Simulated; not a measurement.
# Mo_V (+1) in a 28-atom cell of NaCaVO4 (Cmcm), part 2 of 2

Wanted: the geometry of Mo_V at charge +1 in NaCaVO4 (Cmcm), and the states that it brings. We take a cell of 28 host atoms with 1 V taken out and 1 Mo put in.

Plane-wave PAW DFT, PBEsol; relaxation and single points of a defect supercell at fixed charge in a uniform background.

So far: Starting point; Relaxing the atoms, PBEsol.

### Step 3. Single point

Level of this step: plane-wave PAW DFT, PBEsol; single point of a charged defect supercell on the structure relaxed with PBEsol; PAW set soft_1.

Defect states can disperse in a cell of this size, so the energy is taken again at a 2×2×2 shifted mesh, on the relaxed structure. This run also reports how far each state near the gap is spread.

The sampling is now a 2×2×2 shifted mesh.

The input, qp1.point/input.yaml:

```yaml
crystal:
  checkpoint: "../qp1.relax.run"
  host: checkpoint
total_charge: 1
basis:
  ecutwfc: 420
  xc_grid: 2
hamiltonian:
  xc: pbesol
  pseudopotentials: { kind: paw, paw: { folder: soft_1 }, xc_functional: pbe }
kpoints:
  mp_grid: { grid: [2, 2, 2], shift: [0.5, 0.5, 0.5] }
scf:
  occupations: { method: fermi_dirac, width: 0.01 }
  max_iter: 100
output:
  forces: true
  eigenvalues: true
  charged_corrections:
    epsilon: [3.41, 3.4, 3.29]
    static_epsilon: [23.61, 8.76, 7.34]
    defect_position: [0.5, 0.352057, 0.25]
  eigenstates: { localisation: true }
  populations: true
  band_densities: [{ bands: [v1, v1] }, { bands: [c1, c1] }]
  write_density: true
  write_potential: true
  volumetric_format: npy
  elf: true
checkpoint:
  read: "../qp1.relax.run"
  write: "../qp1.point.run"
  compress: false
  write_wavefunctions: false
  write_every: 100000
```

Run with:

```sh
dft run input.yaml --threads 4 --pin off --max-ram 15073MiB --backend cpu --events-out ev --progress --plain --runs-dir out
```

Numbers of over 12 decimals in the logs are rounded to 6 here.

The log of the run:

```text
[...]
crystal.checkpoint: the structure is that of <dir>, a `relax` run, at its step 6: its result, under pbesol at a charge of 1 e; 28 atoms read, 0 with a starting moment; crystal.structure_sha256 for this input is
[...]
Crystal: 28 atoms, lattice volume = 384.635 Å³
Basis set: ecut = 420 eV, 7527 PW (Γ), exchange–correlation on 80×128×96 points (8 copies of the dense FFT grid, shifted against one another)
Bands: 140, of which v1, the nominal top of the filled ones, is band 112 counted from 1 (111 counted from 0)
Symmetry: 1 space group operations
[...]
k-points: 4 of 8 (time reversal used)
[...]
Stability of the state it starts from, as read at its close in the unpolarized treatment: not read negative (Ritz values of 1 − χ₀K, real part plus size of imaginary part, from 1.0 to 1.3, by its mixing steps under no symmetry)
[...]
iter 1 solved again at ethr=1.07e-7 eV; its pass at ethr=3.10e-3 eV (dr2=2.39e-4 eV) is discarded
[...]
SCF iter   7: F=-35644.415820 eV  HF=-35644.415820 eV  |F-HF|=5.80e-9  |Δ(HF+E_count)|=   1.10e-8  Δρ=2.08e-6  dr2=1.83e-8  ethr=4.46e-11  ⟨swp⟩=8.0  Hψ=2820  notcnv=0
SCF 1 converged in 7 iterations: F = -35644.415820 eV  dr2 = 1.83e-8
[...]
SCF converged after 7 iterations
Free energy (F): -35644.415820 eV
[...]
Internal energy: -35644.415820 eV  (E = F + TS)
E sigma→0 (E₀):  -35644.415820 eV
Fermi energy:    6.634989 eV
[...]
--- Forces (eV/Å), atoms counted from 1 ---
  atom   1  Na     0.00007546     0.00030194    -0.00032056
  atom   2  Na    -0.00225449     0.00076283    -0.00043896
  atom   3  Na     0.00034219     0.00139241     0.00015779
  atom   4  Na     0.00250587     0.00069002     0.00030123
  atom   5  Ca    -0.00356050     0.00304824     0.00153946
  [... 1 atom left out ...]
  atom   7  Ca     0.00017747     0.00335353     0.00004812
  [... 4 atoms left out ...]
  atom  12  Mo     0.01170419    -0.00109209    -0.00192524
  [... 1 atom left out ...]
  atom  14  O     -0.00040904     0.00013980    -0.00079995
  [... 5 atoms left out ...]
  atom  20  O     -0.00584748    -0.00077645     0.00090851
  [... 2 atoms left out ...]
  atom  23  O     -0.00160413    -0.00040994     0.00409485
  [... 4 atoms left out ...]
  atom  28  O     -0.00055723    -0.00093142    -0.00366891
  max |Σ_I F_I| component: 3.96e-5 eV/Å
[...]
F Makov-Payne    = n/a  (the rows are of the electrons' constant alone; dft place-levels tells what screens the charge)
[...]
--- Band table (eV) ---
[...]
[... further k-points left out ...]
--- Löwdin populations: 28 sites ---
  site symbol       q [e]
     0     Na      8.2643
     1     Na      8.2680
     2     Na      8.2655
     3     Na      8.2654
     4     Ca      8.2795
  [... 1 atom left out ...]
     6     Ca      8.2794
  [... 4 atoms left out ...]
    11     Mo     12.4179
  [... 1 atom left out ...]
    13      O      6.6410
  [... 5 atoms left out ...]
    19      O      6.6409
  [... 2 atoms left out ...]
    22      O      6.7571
  [... 4 atoms left out ...]
    27      O      6.7554
  spilling = 0.007002 (of n_electrons = 224.000000)
--- Band densities, each state counted as filled ---
  window                                       electrons  max residual (eV)  cut levels
  bands: [v1, v1]                               2.000000             1.8e-9           0
  bands: [c1, c1]                               2.000000             6.1e-5           0
```

The job ended after 12 s (4 threads of Arm Neoverse V1, shared host; peak memory 1.3 GiB).

Under PBEsol at a 2×2×2 shifted mesh the largest force component on this structure is 0.02 eV/Å.

States next to the filling edge at the first k-point, on the run's own zero (eigenstates.tsv). The participation number counts the atoms that a state is spread over, of 28; bands count from 0.

| spin | band | energy (eV) | occupation | participation | largest share on | share |
| --- | --- | --- | --- | --- | --- | --- |
| both | 106 | 4.564 | 2.00 | 11.8 | O19 | 0.13 |
| both | 107 | 4.667 | 2.00 | 7.8 | O17 | 0.20 |
| both | 108 | 4.699 | 2.00 | 7.7 | O21 | 0.21 |
| both | 109 | 4.733 | 2.00 | 9.9 | O13 | 0.19 |
| both | 110 | 4.790 | 2.00 | 9.8 | O15 | 0.15 |
| both | 111 | 4.845 | 2.00 | 9.0 | O13 | 0.18 |
| both | 112 | 8.427 | 0.00 | 3.1 | Mo12 | 0.53 |
| both | 113 | 8.438 | 0.00 | 3.1 | Mo12 | 0.53 |
| both | 114 | 8.941 | 0.00 | 3.9 | V10 | 0.47 |
| both | 115 | 9.000 | 0.00 | 6.0 | V11 | 0.27 |
| both | 116 | 9.044 | 0.00 | 5.2 | V10 | 0.37 |

Under PBEsol at the first k-point of a 2×2×2 shifted mesh, the highest filled state is spread over 9 of 28 atoms, and the lowest empty one, 3.58 eV above it, is spread over 3 of 28 atoms.

Valence electrons by atom (Löwdin), nearest atoms first, with the excess over far atoms of the same element, which can also hold differences between inequivalent host sites (the log counts sites from 0):

| atom | distance from the centre (Å) | electrons | excess |
| --- | --- | --- | --- |
| Mo12 | 0.01 | 12.418 | - |
| O20 | 1.73 | 6.641 | -0.222 |
| O14 | 1.74 | 6.641 | -0.222 |
| O28 | 1.79 | 6.755 | -0.107 |
| O23 | 1.80 | 6.757 | -0.106 |
| Na4 | 3.18 | 8.265 | 0.001 |
| Na3 | 3.37 | 8.266 | 0.001 |
| Na2 | 3.57 | 8.268 | 0.004 |

Smooth density of the highest filled band in the bc plane at fractional x = 0.500, through the centre, with atoms of Na and Ca and V and Mo and O within 0.45 Å of it.

Ten steps, logarithmic in the rise over the least value, from '_' (-0.02 × 1e-2 Å⁻³) to '@' (8.63 × 1e-2 Å⁻³), each cell a mean:
```
==::____________________________..--**@@%%::....::--
--..____________________________..::==%%##--..__..::
........______________________________..::::..______
__......______________________..====........________
__........____________________::++++::______________
__......______________________..====........________
........________________________..____..::::..______
--..____________________________..::==%%##--..__..::
==::________....________________..::**@@%%::....::--
==--..____..::::..______________..::--==______..::==
--::..__..::::::..________________......________..--
..________......____________________________________
______________________________________________....__
____________________________________________________
____________________________________________________
______________________________________________....__
..________......__________________________________..
--::..__..::::::..________________......________..--
==--..____..::::..______________..::--==______..::--
```
Columns run along b (9.3 Å), rows up along c (7.1 Å). Atoms in or near the plane, at fractional coordinates: Na at (0.31, 0.75), Na at (0.70, 0.25), Ca at (0.99, 0.50), Ca at (0.99, 0.00), V at (0.64, 0.75), Mo at (0.35, 0.25), O at (0.24, 0.05), O at (0.75, 0.56), O at (0.75, 0.94), O at (0.24, 0.45).

Smooth density of the lowest empty band in the bc plane at fractional x = 0.500, through the centre, with atoms of Na and Ca and V and Mo and O within 0.45 Å of it.

Values in units of 1e-1 Å⁻³, 10 rows by 16 columns, each cell a mean:
```
0.0 0.0 0.0 0.1 0.4 0.1 0.0 0.0 0.0 0.0 0.0 0.0 0.0 0.0 0.0 0.0
0.0 0.0 0.0 0.0 0.0 0.0 0.0 0.0 0.0 0.0 0.0 0.0 0.0 0.0 0.0 0.0
0.0 0.0 0.0 0.0 0.0 0.1 0.0 0.0 0.0 0.1 0.1 0.1 0.0 0.0 0.0 0.0
0.0 0.0 0.0 0.0 0.1 0.0 0.0 0.0 0.0 0.0 0.0 0.0 0.0 0.0 0.0 0.0
0.0 0.0 0.0 0.2 0.9 0.2 0.0 0.0 0.0 0.0 0.0 0.0 0.0 0.0 0.0 0.0
0.0 0.1 0.3 1.6 1.3 0.2 0.1 0.0 0.0 0.0 0.0 0.0 0.0 0.0 0.0 0.0
0.0 0.0 0.1 0.3 1.2 1.6 1.3 1.0 0.1 0.0 0.0 0.0 0.0 0.0 0.0 0.0
0.0 0.0 0.0 0.6 6.4 4.7 5.7 4.0 0.3 0.0 0.0 0.0 0.0 0.0 0.0 0.0
0.0 0.0 0.2 0.6 0.4 0.9 0.5 0.3 0.1 0.0 0.0 0.0 0.0 0.0 0.0 0.0
0.0 0.1 0.2 1.3 1.8 0.2 0.0 0.0 0.0 0.0 0.0 0.0 0.0 0.0 0.0 0.0
```
Columns run along b (9.3 Å), rows up along c (7.1 Å). Atoms in or near the plane, at fractional coordinates: Na at (0.31, 0.75), Na at (0.70, 0.25), Ca at (0.99, 0.50), Ca at (0.99, 0.00), V at (0.64, 0.75), Mo at (0.35, 0.25), O at (0.24, 0.05), O at (0.75, 0.56), O at (0.75, 0.94), O at (0.24, 0.45).

ELF in the bc plane at fractional x = 0.500, through the centre, with atoms of Na and Ca and V and Mo and O within 0.45 Å of it. It is the smooth field of the valence electrons, not physical close to the nuclei.

Ten even steps from '_' (0.01) to '@' (0.85), each cell a mean:
```
@@@@++..**@@@@@@##==__________..++%%%%++##@@--==@@@@
@@##::__::++==::..______________::**%%**%%@@==::##@@
--..__________::----__________::====++%%@@%%--__..--
____________--**++**--______..**%%##==--====..______
____________++++--++==______..##%%%%**......________
____________--**++**--______..**%%##==--====..______
--..__________::----__________::====++%%@@%%--__..==
@@##::__::++++--..______________::**%%**%%@@==::##@@
@@@@++..**@@@@@@##==..________..++%%%%++##@@--==@@@@
@@@@++::%%@@##%%@@**::________..++%%@@@@@@%%::++@@@@
@@@@--::@@%%==##%%==..__________..--++##%%++..--%%@@
**==__::%%@@%%##++----..____________..__....____--**
______..==##++==++##%%==..______::++++==..__________
________..::::++##**%%**....____++++==**==__________
________..::::++##**%%**....____++++==**==__________
______..++##**==++##%%==..______::++++==..__________
**==__::%%@@%%##++----..____________........____--**
@@@@--::@@%%==##%%==..__________..--++##%%++..--%%@@
@@@@++::%%@@##%%@@**::________..==%%@@@@@@%%::++@@@@
```
Columns run along b (9.3 Å), rows up along c (7.1 Å). Atoms in or near the plane, at fractional coordinates: Na at (0.31, 0.75), Na at (0.70, 0.25), Ca at (0.99, 0.50), Ca at (0.99, 0.00), V at (0.64, 0.75), Mo at (0.35, 0.25), O at (0.24, 0.05), O at (0.75, 0.56), O at (0.75, 0.94), O at (0.24, 0.45).

### Step 4. A series in k-mesh

The input, qp1.s0/input.yaml:

```yaml
crystal:
  checkpoint: "../qp1.relax.run"
  host: checkpoint
total_charge: 1
basis:
  ecutwfc: 420
  xc_grid: 2
hamiltonian:
  xc: pbesol
  pseudopotentials: { kind: paw, paw: { folder: soft_1 }, xc_functional: pbe }
kpoints:
  mp_grid: { grid: [1, 1, 1] }
scf:
  occupations: { method: fermi_dirac, width: 0.01 }
  max_iter: 100
output:
  forces: true
  eigenvalues: true
  charged_corrections:
    epsilon: [3.41, 3.4, 3.29]
    static_epsilon: [23.61, 8.76, 7.34]
    defect_position: [0.5, 0.352057, 0.25]
checkpoint:
  read: "../qp1.relax.run"
  write: "../qp1.s0.run"
  compress: false
  write_wavefunctions: false
  write_every: 100000
```

Single points on the same structure, on Arm Neoverse V1, shared host:

| setting | threads | energy less the last (eV) | largest force (eV/Å) | SCF cycles | time | peak memory (GiB) |
| --- | --- | --- | --- | --- | --- | --- |
| 1x1x1 Gamma | 4 | 0.6880 | 0.293 | 10 | 2.8 s | 0.53 |
| 1x1x1 quarter point | 4 | -0.0080 | 0.015 | 2 | 2.5 s | 0.63 |
| 1x1x1 zone corner | 4 | -0.4562 | 0.238 | 10 | 2.6 s | 0.63 |
| 2x2x2 Gamma | 4 | 0.0092 | 0.015 | 8 | 11 s | 1.4 |
| 3x3x3 Gamma | 4 | 0.0000 | 0.015 | 7 | 34 s | 1.6 |

From the caveats of place-levels on the PBEsol run of this state at a 2×2×2 shifted mesh, each cut to its opening words:

- charge +1: it parts from the run at its places by a charge that spreads by about 2.4 Å along one vector (1.6 Å or more is wide), by its potential at epsilon [3.41, 3.4, [...]
- charge +1: its alignment with the host at atomic sites is doubtful: the mean over the far sites moves by +0.1060 eV from their farther parts to their nearer, more than [...]
- charge +1: its displacements don't fall off away from the defect: farther atoms stand 0.083 Å off the host's places

### Step 5. Summary of results

```json
{
 "charge": "+1",
 "total moment": "none, the run has no spin polarisation",
 "energy gained in the first finished relaxation of this state as set up": "1.19 eV, from the randomly displaced start",
 "largest displacement from the ideal sites": "0.16 Å",
 "neighbours of Mo12": "O 1.74, O 1.74, O 1.79, O 1.79, Na 3.17, Na 3.39 Å",
 "move of Mo12 off its site": "0.02 Å",
 "highest filled state at the first k-point": "spread over 9 of 28 atoms",
 "lowest empty state at the first k-point": "3.58 eV above it, spread over 3 of 28 atoms"
}
```

What this shows: At charge +1 the cell relaxes by 1.19 eV from its start (a figure that depends in part on that start) in its first finished relaxation; after the last one (PBEsol) atoms stand up to 0.16 Å from the ideal sites; at the first k-point the highest filled state is spread over 9 of 28 atoms and the lowest empty one lies 3.58 eV above it. place-levels (PBEsol) holds charge +1 at 0 μB, and puts (+1/0) at 3.32 eV above the valence top, with a gap of 3.67 eV. The energy fell by 1.188 eV from the randomly displaced start; against the sites as typed, Na4 ends farthest off, by 0.16 Å, once the mean shift is taken out. Against a neutral run at the same places, place-levels reads the difference in charge as wide (2.35 Å where it is widest against the cell, wide from 1.60 Å); the carrier so read can be that of either run. Limits: the images are only 5.8 Å apart; PBEsol makes the gap too small and tends to spread out bound carriers.

[Logs are printed without paths, hosts, clocks, repeated set-up lines and the standing remarks that a program may print on its own settings, such as how far it seeks lower states.]

[Hosts, paths, dates, database ids (printed as entryN), source tags and the programs' standing remarks are cut or masked in the printed files.]

[A defect's name tells the site on which it was built; relaxed atoms can leave that site.]

[For some hosts the program warned that the k-mesh of the response run may be too coarse for force constants and the static dielectric constant; such warnings are not shown here.]
